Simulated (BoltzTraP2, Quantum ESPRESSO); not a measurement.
# Carriers in InP, part 2 of 5

Wanted: the gap, valleys, effective masses and constant-relaxation-time transport of InP.

Quantum ESPRESSO 7.5; DFT LDA, scalar-relativistic, plane waves, GBRV ultrasoft pseudopotentials.

So far, gap on the ground-state mesh (eV): step 2 (a first look on a coarse mesh) 0.453.

The database entry behind the starting cell differs from later determinations by our own check (0.1 to 0.3 % short, probably kX units), so it need not match the best structure at ambient conditions.

## 3. Ground state

The self-consistent density of the unstrained cell, on which its band runs build.

Contents of scf.in:

```
&control
   calculation = 'scf'
   prefix = 'x'
   outdir = './tmp'
   pseudo_dir = './pseudo'
   tprnfor = .true.
   tstress = .true.
/
&system
   ibrav = 0
   nat = 2
   ntyp = 2
   ecutwfc = 40.0
   ecutrho = 240.0
   occupations = 'fixed'
   nbnd = 11
/
&electrons
   conv_thr = 1.0d-12
   mixing_beta = 0.7
   electron_maxstep = 100
/
ATOMIC_SPECIES
 In    114.8180  In.upf
 P      30.9738  P.upf
CELL_PARAMETERS angstrom
     0.000000000    2.930500000    2.930500000
     2.930500000    0.000000000    2.930500000
     2.930500000    2.930500000    0.000000000
ATOMIC_POSITIONS crystal
 In     0.000000000   0.000000000   0.000000000
 P      0.250000000   0.250000000   0.250000000
K_POINTS automatic
 10 10 10 0 0 0
```

Run with:

```bash
OMP_NUM_THREADS=1 mpirun -n 4 pw.x -nk 4 -in scf.in > scf.out
```

Output:

```text
[banner, memory and clock lines left out]
Program PWSCF v.7.5

     Message from routine setup:
     using ibrav=0 with symmetry is DISCOURAGED, use correct ibrav instead

     G-vector sticks info

     bravais-lattice index     =            0
     lattice parameter (alat)  =       7.8317  a.u.
     unit-cell volume          =     339.6658 (a.u.)^3
     number of atoms/cell      =            2
     number of atomic types    =            2
     number of electrons       =        18.00
     number of Kohn-Sham states=           11
     kinetic-energy cutoff     =      40.0000  Ry
     charge density cutoff     =     240.0000  Ry
     scf convergence threshold =      1.0E-12
     mixing beta               =       0.7000
     number of iterations used =            8  plain     mixing
     Exchange-correlation=  SLA  PZ   NOGX NOGC
                           (   1   1   0   0   0   0   0)

     celldm(1)=   7.831692  celldm(2)=   0.000000  celldm(3)=   0.000000
     celldm(4)=   0.000000  celldm(5)=   0.000000  celldm(6)=   0.000000

     crystal axes: (cart. coord. in units of alat)
               a(1) = (   0.000000   0.707107   0.707107 )
               a(2) = (   0.707107   0.000000   0.707107 )
               a(3) = (   0.707107   0.707107   0.000000 )

     reciprocal axes: (cart. coord. in units 2 pi/alat)
               b(1) = ( -0.707107  0.707107  0.707107 )
               b(2) = (  0.707107 -0.707107  0.707107 )
               b(3) = (  0.707107  0.707107 -0.707107 )

     PseudoPot. # 1 for In read from file:
     ./pseudo/In.upf
     Pseudo is Ultrasoft + core correction, Zval = 13.0
     Using radial grid of  889 points,  6 beta functions with:
                l(1) =   0
                l(2) =   0
                l(3) =   1
                l(4) =   1
                l(5) =   2
                l(6) =   2
     Q(r) pseudized with  6 coefficients,  rinner =    1.400   1.400   1.400
                                                       1.400   1.400

     PseudoPot. # 2 for P  read from file:
     ./pseudo/P.upf
     Pseudo is Ultrasoft + core correction, Zval =  5.0
     Using radial grid of  903 points,  6 beta functions with:
                l(1) =   0
                l(2) =   0
                l(3) =   1
                l(4) =   1
                l(5) =   2
                l(6) =   2
     Q(r) pseudized with  8 coefficients,  rinner =    1.300   1.300   1.300
                                                       1.300   1.300

     atomic species   valence    mass     pseudopotential
     In               13.00   114.81800     In( 1.00)
     P                 5.00    30.97380     P ( 1.00)

     24 Sym. Ops. (no inversion) found

   Cartesian axes

     site n.     atom                  positions (alat units)
         1        In     tau(   1) = (   0.0000000   0.0000000   0.0000000  )
         2        P      tau(   2) = (   0.3535534   0.3535534   0.3535534  )

     number of k points=    47
                       cart. coord. in units 2pi/alat
        k(    1) = (   0.0000000   0.0000000   0.0000000), wk =   0.0020000
        k(    2) = (   0.0707107   0.0707107  -0.0707107), wk =   0.0160000
        k(    3) = (   0.1414214   0.1414214  -0.1414214), wk =   0.0160000
        k(    4) = (   0.2121320   0.2121320  -0.2121320), wk =   0.0160000
        k(    5) = (   0.2828427   0.2828427  -0.2828427), wk =   0.0160000
        k(    6) = (  -0.3535534  -0.3535534   0.3535534), wk =   0.0080000
        k(    7) = (   0.1414214  -0.0000000   0.0000000), wk =   0.0120000
        k(    8) = (   0.2121320   0.0707107  -0.0707107), wk =   0.0480000
        k(    9) = (   0.2828427   0.1414214  -0.1414214), wk =   0.0480000
        k(   10) = (   0.3535534   0.2121320  -0.2121320), wk =   0.0480000
        k(   11) = (  -0.2828427  -0.4242641   0.4242641), wk =   0.0480000
        k(   12) = (  -0.2121320  -0.3535534   0.3535534), wk =   0.0480000
        k(   13) = (  -0.1414214  -0.2828427   0.2828427), wk =   0.0480000
        k(   14) = (  -0.0707107  -0.2121320   0.2121320), wk =   0.0480000
        k(   15) = (   0.0000000  -0.1414214   0.1414214), wk =   0.0240000
        k(   16) = (   0.2828427  -0.0000000   0.0000000), wk =   0.0120000
[...]
k(   40) = (   0.0000000  -0.2828427   0.4242641), wk =   0.0480000
        k(   41) = (  -0.1414214  -0.5656854   0.7071068), wk =   0.0480000
        k(   42) = (  -0.0707107  -0.4949747   0.6363961), wk =   0.0960000
        k(   43) = (   0.0000000  -0.4242641   0.5656854), wk =   0.0480000
        k(   44) = (  -0.7071068   0.1414214   0.0000000), wk =   0.0240000
        k(   45) = (  -0.1414214  -0.4242641   0.7071068), wk =   0.0480000
        k(   46) = (  -0.0707107  -0.3535534   0.6363961), wk =   0.0480000
        k(   47) = (  -0.7071068   0.2828427   0.0000000), wk =   0.0240000

     Dense  grid:    21331 G-vectors     FFT dimensions: (  40,  40,  40)

     Smooth grid:    11575 G-vectors     FFT dimensions: (  32,  32,  32)

     Initial potential from superposition of free atoms

     starting charge      16.4999, renormalised to      18.0000
     Starting wfcs are   13 randomized atomic wfcs

     per-process dynamical memory:    34.7 Mb

     Self-consistent Calculation

     iteration #  1     ecut=    40.00 Ry     beta= 0.70
     Davidson diagonalization with overlap
     ethr =  1.00E-02,  avg # of iterations =  3.0

     total energy              =    -147.42211336 Ry
     estimated scf accuracy    <       2.54024771 Ry

     iteration #  2     ecut=    40.00 Ry     beta= 0.70
     Davidson diagonalization with overlap
     ethr =  1.00E-02,  avg # of iterations =  2.0

     total energy              =    -148.43084272 Ry
     estimated scf accuracy    <       1.43577551 Ry

     iteration #  3     ecut=    40.00 Ry     beta= 0.70
     Davidson diagonalization with overlap
     ethr =  7.98E-03,  avg # of iterations =  2.0

     total energy              =    -148.69917669 Ry
     estimated scf accuracy    <       0.01687809 Ry

     iteration #  4     ecut=    40.00 Ry     beta= 0.70
     Davidson diagonalization with overlap
     ethr =  9.38E-05,  avg # of iterations =  2.4

     total energy              =    -148.70323213 Ry
     estimated scf accuracy    <       0.00042800 Ry

     iteration #  5     ecut=    40.00 Ry     beta= 0.70
     Davidson diagonalization with overlap
     ethr =  2.38E-06,  avg # of iterations =  5.9

     total energy              =    -148.70342316 Ry
     estimated scf accuracy    <       0.00001518 Ry

     iteration #  6     ecut=    40.00 Ry     beta= 0.70
     Davidson diagonalization with overlap
[...]
estimated scf accuracy    <          6.7E-10 Ry

     iteration # 10     ecut=    40.00 Ry     beta= 0.70
     Davidson diagonalization with overlap
     ethr =  3.74E-12,  avg # of iterations =  2.0

     total energy              =    -148.70343246 Ry
     estimated scf accuracy    <          1.3E-11 Ry

     iteration # 11     ecut=    40.00 Ry     beta= 0.70
     Davidson diagonalization with overlap
     ethr =  1.00E-13,  avg # of iterations =  5.7

     total energy              =    -148.70343246 Ry
     estimated scf accuracy    <          1.0E-12 Ry

     iteration # 12     ecut=    40.00 Ry     beta= 0.70
     Davidson diagonalization with overlap
     ethr =  1.00E-13,  avg # of iterations =  1.0

     End of self-consistent calculation

          k = 0.0000 0.0000 0.0000 (  1459 PWs)   bands (ev):

    -7.4230  -7.4230  -7.4230  -7.2682  -7.2682  -4.8396   6.7342   6.7342
     6.7342   7.1916  10.6765

          k = 0.0707 0.0707-0.0707 (  1441 PWs)   bands (ev):

    -7.4356  -7.4179  -7.4179  -7.2679  -7.2679  -4.7232   5.4966   6.6054
     6.6054   8.0435  10.7361

          k = 0.1414 0.1414-0.1414 (  1429 PWs)   bands (ev):

    -7.4677  -7.4056  -7.4056  -7.2667  -7.2667  -4.3885   3.9543   6.3148
     6.3148   8.3641  11.2480

          k = 0.2121 0.2121-0.2121 (  1441 PWs)   bands (ev):

    -7.5051  -7.3933  -7.3933  -7.2630  -7.2630  -3.8860   2.4990   6.0172
     6.0172   8.2400  11.4661

          k = 0.2828 0.2828-0.2828 (  1459 PWs)   bands (ev):

    -7.5341  -7.3858  -7.3858  -7.2576  -7.2576  -3.3464   1.3564   5.8092
     5.8092   8.0860  11.4619

          k =-0.3536-0.3536 0.3536 (  1458 PWs)   bands (ev):

    -7.5448  -7.3834  -7.3834  -7.2548  -7.2548  -3.0789   0.8831   5.7355
     5.7355   8.0272  11.4308

          k = 0.1414-0.0000 0.0000 (  1443 PWs)   bands (ev):

    -7.4450  -7.4131  -7.4131  -7.2720  -7.2648  -4.6847   5.4647   6.3701
     6.3701   8.4249  10.2142

          k = 0.2121 0.0707-0.0707 (  1435 PWs)   bands (ev):

    -7.4715  -7.4030  -7.4007  -7.2752  -7.2611  -4.4232   4.3151   6.0288
     6.0948   8.9284  10.1700

          k = 0.2828 0.1414-0.1414 (  1451 PWs)   bands (ev):

    -7.5039  -7.3926  -7.3877  -7.2751  -7.2571  -3.9740   2.9291   5.7276
     5.7337   8.9143  10.7425

          k = 0.3536 0.2121-0.2121 (  1448 PWs)   bands (ev):

    -7.5320  -7.3848  -7.3790  -7.2695  -7.2532  -3.4317   1.7078   5.3705
     5.5675   8.7591  11.0524

          k =-0.2828-0.4243 0.4243 (  1455 PWs)   bands (ev):

    -7.5467  -7.3813  -7.3761  -7.2619  -7.2535  -3.0359   0.9893   5.1237
     5.5623   8.6672  11.1064

          k =-0.2121-0.3536 0.3536 (  1455 PWs)   bands (ev):

    -7.5426  -7.3813  -7.3787  -7.2596  -7.2575  -3.1288   1.1493   5.0360
     5.7159   8.6822  11.2295

          k =-0.1414-0.2828 0.2828 (  1441 PWs)   bands (ev):

    -7.5210  -7.3865  -7.3851  -7.2674  -7.2582  -3.6136   2.0818   5.1335
     5.9948   8.7914  11.4055

          k =-0.0707-0.2121 0.2121 (  1446 PWs)   bands (ev):

    -7.4888  -7.3995  -7.3940  -7.2718  -7.2615  -4.1415   3.3738   5.4348
     6.3265   8.8883  11.1131

          k = 0.0000-0.1414 0.1414 (  1438 PWs)   bands (ev):

    -7.4562  -7.4123  -7.4064  -7.2709  -7.2648  -4.5341   4.6582   5.9771
     6.5824   8.6146  10.6370

          k = 0.2828-0.0000 0.0000 (  1463 PWs)   bands (ev):

    -7.4976  -7.3876  -7.3876  -7.2844  -7.2560  -4.2410   4.0154   5.6464
     5.6464   9.3819   9.5399

          k = 0.3536 0.0707-0.0707 (  1447 PWs)   bands (ev):

[...]
k = 0.4243 0.1414-0.1414 (  1447 PWs)   bands (ev):

[...]
k =-0.2121-0.4950 0.4950 (  1457 PWs)   bands (ev):

[...]
k =-0.1414-0.4243 0.4243 (  1467 PWs)   bands (ev):

[...]
k =-0.0707-0.3536 0.3536 (  1453 PWs)   bands (ev):

[...]
k = 0.0000-0.2828 0.2828 (  1432 PWs)   bands (ev):

[...]
k = 0.4243 0.0000-0.0000 (  1443 PWs)   bands (ev):

[...]
k = 0.4950 0.0707-0.0707 (  1449 PWs)   bands (ev):

[...]
k =-0.1414-0.5657 0.5657 (  1460 PWs)   bands (ev):

[...]
k =-0.0707-0.4950 0.4950 (  1458 PWs)   bands (ev):

[...]
k =-0.0000-0.4243 0.4243 (  1458 PWs)   bands (ev):

[...]
k = 0.5657-0.0000 0.0000 (  1451 PWs)   bands (ev):

[...]
k =-0.0707-0.6364 0.6364 (  1451 PWs)   bands (ev):

[...]
k = 0.0000-0.5657 0.5657 (  1470 PWs)   bands (ev):

[...]
k =-0.7071 0.0000 0.0000 (  1428 PWs)   bands (ev):

[...]
k = 0.2828 0.1414 0.0000 (  1445 PWs)   bands (ev):

[...]
k = 0.3536 0.2121-0.0707 (  1444 PWs)   bands (ev):

[...]
k =-0.2828-0.4243 0.5657 (  1447 PWs)   bands (ev):

[...]
k =-0.2121-0.3536 0.4950 (  1452 PWs)   bands (ev):

[...]
k = 0.4243 0.1414-0.0000 (  1443 PWs)   bands (ev):

[...]
k =-0.2121-0.4950 0.6364 (  1460 PWs)   bands (ev):

[...]
k =-0.1414-0.4243 0.5657 (  1459 PWs)   bands (ev):

[...]
k =-0.0707-0.3536 0.4950 (  1454 PWs)   bands (ev):

[...]
k = 0.0000-0.2828 0.4243 (  1459 PWs)   bands (ev):

    -7.5456  -7.3756  -7.3592  -7.2797  -7.2555  -3.1574   1.8215   3.8844
     5.3570   9.9844  11.0140

          k =-0.1414-0.5657 0.7071 (  1453 PWs)   bands (ev):

    -7.5867  -7.3415  -7.3311  -7.3059  -7.2399  -2.7480   1.3606   4.1792
     4.4437   9.0763   9.5958

          k =-0.0707-0.4950 0.6364 (  1459 PWs)   bands (ev):

    -7.5851  -7.3492  -7.3283  -7.2987  -7.2452  -2.4501   1.0363   3.6578
     4.3719   9.3629  10.4383

          k = 0.0000-0.4243 0.5657 (  1455 PWs)   bands (ev):

    -7.5734  -7.3614  -7.3333  -7.2879  -7.2535  -2.4504   1.0581   3.3339
     4.6030   9.6120  11.4376

          k =-0.7071 0.1414 0.0000 (  1450 PWs)   bands (ev):

    -7.6003  -7.3316  -7.3241  -7.3077  -7.2377  -2.3770   0.8927   4.1223
     4.1242   8.9630   9.4152

          k =-0.1414-0.4243 0.7071 (  1452 PWs)   bands (ev):

    -7.5711  -7.3639  -7.3340  -7.2897  -7.2511  -2.5929   1.2215   3.6158
     4.4302  10.4600  10.6569

          k =-0.0707-0.3536 0.6364 (  1458 PWs)   bands (ev):

    -7.5730  -7.3650  -7.3298  -7.2876  -7.2540  -2.4169   1.0487   3.4893
     4.2279  10.5548  11.0428

          k =-0.7071 0.2828 0.0000 (  1446 PWs)   bands (ev):

    -7.5806  -7.3577  -7.3253  -7.2929  -7.2499  -2.3299   0.9763   3.7793
     3.7971  10.3941  10.6327

     highest occupied, lowest unoccupied level (ev):     6.7342    7.1916

!    total energy              =    -148.70343246 Ry
     estimated scf accuracy    <          2.8E-13 Ry

     The total energy is the sum of the following terms:
     one-electron contribution =     -55.84329588 Ry
     hartree contribution      =      39.99909576 Ry
     xc contribution           =     -43.13882812 Ry
     ewald contribution        =     -89.72040422 Ry

     convergence has been achieved in  12 iterations

     Forces acting on atoms (cartesian axes, Ry/au):

     atom    1 type  1   force =     0.00000000    0.00000000   -0.00000000
     atom    2 type  2   force =    -0.00000000   -0.00000000    0.00000000

     Total force =     0.000000     Total SCF correction =     0.000000

     Computing stress (Cartesian axis) and pressure

          total   stress  (Ry/bohr**3)                   (kbar)     P=      -18.60
  -0.00012645   0.00000000   0.00000000          -18.60        0.00        0.00
  -0.00000000  -0.00012645   0.00000000           -0.00      -18.60        0.00
   0.00000000   0.00000000  -0.00012645            0.00        0.00      -18.60

     XML data file, charge density, pseudopotentials, collected wavefunctions
```

Elapsed: 4.8 s, on 4 MPI ranks of Arm Neoverse V2, shared host; peak memory 0.08 GiB.

This step gave:

```
free energy                  : -2023.2133 eV
energy per atom              : -1011.6066 eV
pressure                     : -1.86 GPa
gap on the ground-state mesh : 0.4574 eV
```

At this level the gap is 0.46 eV on the k-mesh of the self-consistent run, which can miss the band edges.

(Part 2 of 5 ends here.)

[Launcher and loader lines and one remark on files are left out of these logs.]

[Logs are printed without paths, hosts, clocks, repeated set-up lines and the standing remarks that a program may print on its own settings, such as how far it seeks lower states.]

[Hosts, paths, dates, database ids (printed as entryN), source tags and the programs' standing remarks are cut or masked in the printed files.]
